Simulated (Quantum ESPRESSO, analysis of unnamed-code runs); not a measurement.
# MgO (Fm-3m):H_i (0), modes by finite differences (Quantum ESPRESSO), part 2 of 2

Aim: the highest vibrational modes at H_i in MgO (Fm-3m), charge 0, from forces under small displacements. Model: a cell of 54 host atoms with 1 H put in.

Quantum ESPRESSO 7.5; Quantum ESPRESSO plane-wave DFT, PBEsol, GBRV 1.5 PBEsol potentials; relaxation and finite-displacement force constants of a defect supercell.

So far: The structure; Relaxation.

## 2. Relaxation (continued)

Level of this step: Quantum ESPRESSO plane-wave DFT, PBEsol, GBRV 1.5 PBEsol potentials; relaxation of all atoms of a defect supercell at fixed charge in a uniform background (Quantum ESPRESSO).

Relaxation path (22 of 43):

```csv
step,energy less that of the first step (eV)
0,0.0000
2,-6.4506
4,-7.1774
6,-7.3234
8,-7.3885
10,-7.4179
12,-7.4331
14,-7.4423
16,-7.4490
18,-7.4537
20,-7.4581
22,-7.4651
24,-7.4746
26,-7.4862
28,-7.4971
30,-7.5065
32,-7.5125
34,-7.5162
36,-7.5184
38,-7.5197
40,-7.5203
42,-7.5206
```

The atoms that moved most (Å):

```csv
atom,dx,dy,dz,length
H55,-0.607,-0.430,0.552,0.926
Mg51,0.000,0.085,0.195,0.213
Mg33,0.046,-0.184,0.064,0.200
Mg35,0.156,-0.108,-0.002,0.189
Mg47,0.017,0.144,-0.090,0.171
O34,0.116,0.046,0.018,0.126
Mg29,0.020,0.088,-0.073,0.116
O30,0.035,-0.079,-0.070,0.111
```

From the first step to the last the energy fell by 7.521 eV, and the largest move was 0.93 Å (H55).

## 3. Displaced atoms

Forces at +u and −u give one row of force constants by a central difference; the threshold is tighter, since small differences of forces are read.

5 atoms, the light atom and those nearest to it (O28, Mg33, Mg35, Mg51 and H55) are moved by ±0.015 Å along x, y and z, one at a time: 30 runs. The first:

File pw.in:

```
&CONTROL
  calculation = 'scf'
  prefix = 'pwscf'
  outdir = './tmp'
  pseudo_dir = './pseudo'
  tprnfor = .true.
  disk_io = 'low'
/
&SYSTEM
  ibrav = 0
  nat = 55
  ntyp = 3
  ecutwfc = 45
  ecutrho = 360
  nbnd = 225
  occupations = 'smearing'
  smearing = 'fd'
  degauss = 0.00073499
  nspin = 2
  starting_magnetization(1) = 0.05
  starting_magnetization(2) = 0.0833
  starting_magnetization(3) = 0.5
  tot_magnetization = 1
  nosym = .true.
/
&ELECTRONS
  conv_thr = 1d-09
  electron_maxstep = 100
  mixing_beta = 0.3
  startingpot = 'file'
  startingwfc = 'file'
/
ATOMIC_SPECIES
Mg    24.3050 mg_pbesol_v1.4.uspp.F.UPF
O     15.9990 o_pbesol_v1.2.uspp.F.UPF
H      1.0080 h_pbesol_v1.4.uspp.F.UPF
CELL_PARAMETERS angstrom
   0.0000000000    6.3223203595    6.3223203595
   6.3223203595    0.0000000000    6.3223203595
   6.3223203595    6.3223203595    0.0000000000
ATOMIC_POSITIONS crystal
Mg    -0.0010032242    0.0002346381    0.0010892007
O      0.1671232969    0.1625723909    0.1691434234
[... 13 atom lines left out ...]
O      0.1708656113    0.8247641756    0.5029059984
[... 11 atom lines left out ...]
O      0.5015319500    0.4910595263    0.5057808960
[... 1 atom line left out ...]
O      0.4988432605    0.4978865476    0.8357813961
[... 3 atom lines left out ...]
O      0.5008232250    0.8246712458    0.5029040816
Mg     0.3197189656    0.6700631439    0.6898259640
[... 19 atom lines left out ...]
H      0.4561046170    0.6286716805    0.4586208129
K_POINTS gamma
```

Launch:

```sh
$ OMP_NUM_THREADS=1 mpirun -n 4 pw.x -in pw.in > pw.out
```

The program printed:

```text
[shortened: banners, details of potentials and solvers, and blank lines are left out]
[banner, memory and clock lines left out]
     gamma-point specific algorithms are used
     one sub-group per band group will be used
     bravais-lattice index     =            0
     lattice parameter (alat)  =      16.8963  a.u.
     unit-cell volume          =    3410.7987 (a.u.)^3
     number of atoms/cell      =           55
     number of atomic types    =            3
     number of electrons       =       433.00 (up: 217.00, down: 216.00)
     number of Kohn-Sham states=          225
     kinetic-energy cutoff     =      45.0000  Ry
     charge density cutoff     =     360.0000  Ry
     scf convergence threshold =      1.0E-09
     mixing beta               =       0.3000
     number of iterations used =            8  plain     mixing
     Exchange-correlation= SLA  PW   PSX  PSC
                           (   1   4  10   8   0   0   0)
     crystal axes: (cart. coord. in units of alat)
[...]
total energy              =   -4256.02495713 Ry
     estimated scf accuracy    <       0.02628127 Ry
     total magnetization       =     1.00 Bohr mag/cell
[...]
iteration # 10     ecut=    45.00 Ry     beta= 0.30
[...]
k = 0.0000 0.0000 0.0000 (  8631 PWs)   bands (ev):
   -64.4213 -64.4198 -64.4089 -64.2936 -64.2757 -64.2744 -64.1646 -64.1624
[...]
k = 0.0000 0.0000 0.0000 (  8631 PWs)   bands (ev):
   -64.4148 -64.4132 -64.4025 -64.2881 -64.2701 -64.2689 -64.1606 -64.1583
[...]
the spin up/dw Fermi energies are    12.9506   10.4515 ev
!    total energy              =   -4256.02418927 Ry
     estimated scf accuracy    <          2.6E-10 Ry
[...]
total magnetization       =     1.00 Bohr mag/cell
     absolute magnetization    =     1.04 Bohr mag/cell
     convergence has been achieved in  10 iterations
     Forces acting on atoms (cartesian axes, Ry/au):
     atom    1 type  1   force =     0.00005253   -0.00008503    0.00013409
[...]
Total force =     0.015978     Total SCF correction =     0.000058
```

Force on H55 when it is itself moved (eV/Å):

```csv
move,Fx,Fy,Fz
−x,0.1866,-0.1352,0.1334
+x,-0.1938,0.1183,-0.1184
−y,-0.1248,0.1858,-0.1186
+y,0.1286,-0.1916,0.1335
−z,0.1277,-0.1344,0.1895
+z,-0.1241,0.1178,-0.1857
```

## 4. The modes

The force constants among the moved atoms are symmetrised, corrected on the diagonal by the sum over all atoms, weighted by the masses and diagonalised.

Frequencies (cm⁻¹): 222, 292, 292, 306, 306, 318, 355, 355, 359, 359, 370, 429, 1090, 1098, 2904.

The highest, neighbours within 1.3 cm⁻¹ together:

```csv
mode (cm⁻¹),modes,mostly on,share
2904,1,H55,0.94
1098,1,H55,0.94
1090,1,H55,0.94
429,1,3 Mg atoms,1.00
370,1,3 Mg atoms,0.94
359,2,3 Mg atoms,0.98
355,2,O28 and 3 Mg,1.00
318,1,3 Mg atoms,1.00
```

With one mass changed (modes that lie mostly on that atom and can be followed):

```csv
atom,new mass (u),mode (cm⁻¹),with the new mass (cm⁻¹),old over new
H55,2.014,2904,2115,1.373
H55,2.014,1098,803,1.367
H55,2.014,1090,797,1.366
```

## 5. Summary of results

| Property | Result |
| --- | --- |
| atoms displaced | 5 |
| highest modes | 2904, 1098, 1090, 429 cm⁻¹ |
| highest mode lies on | H55, share 0.94 |

The highest mode lies at 2904 cm⁻¹, with a share of 0.94 on H55. In the relaxed cell the nearest neighbours of H55 are O28 at 1.01 Å, Mg35 at 1.92 Å and Mg51 at 1.92 Å. Whether the electrons beyond those of H⁺ bind to the hydrogen or fill the cell's lowest conduction state wasn't tested here. A mass of 2.01 u on H55 moves the 2904 cm⁻¹ mode to 2115 cm⁻¹, a ratio of 1.373 against 1.414 for the atom alone on a fixed wall. The host's spectrum isn't part of this session; modes inside it are discrete here only because the other atoms are held. Limits: harmonic modes at zero temperature, one cell at the zone centre, and PBEsol's own bond lengths, which move frequencies by a few per cent; hydrogen in a bridge or a short hydrogen bond is strongly anharmonic, and modes on the outer displaced atoms depend on the cut.

[Logs are printed without paths, hosts, clocks, repeated set-up lines and the standing remarks that a program may print on its own settings, such as how far it seeks lower states.]

[Hosts, paths, dates, database ids (printed as entryN), source tags and the programs' standing remarks are cut or masked in the printed files.]
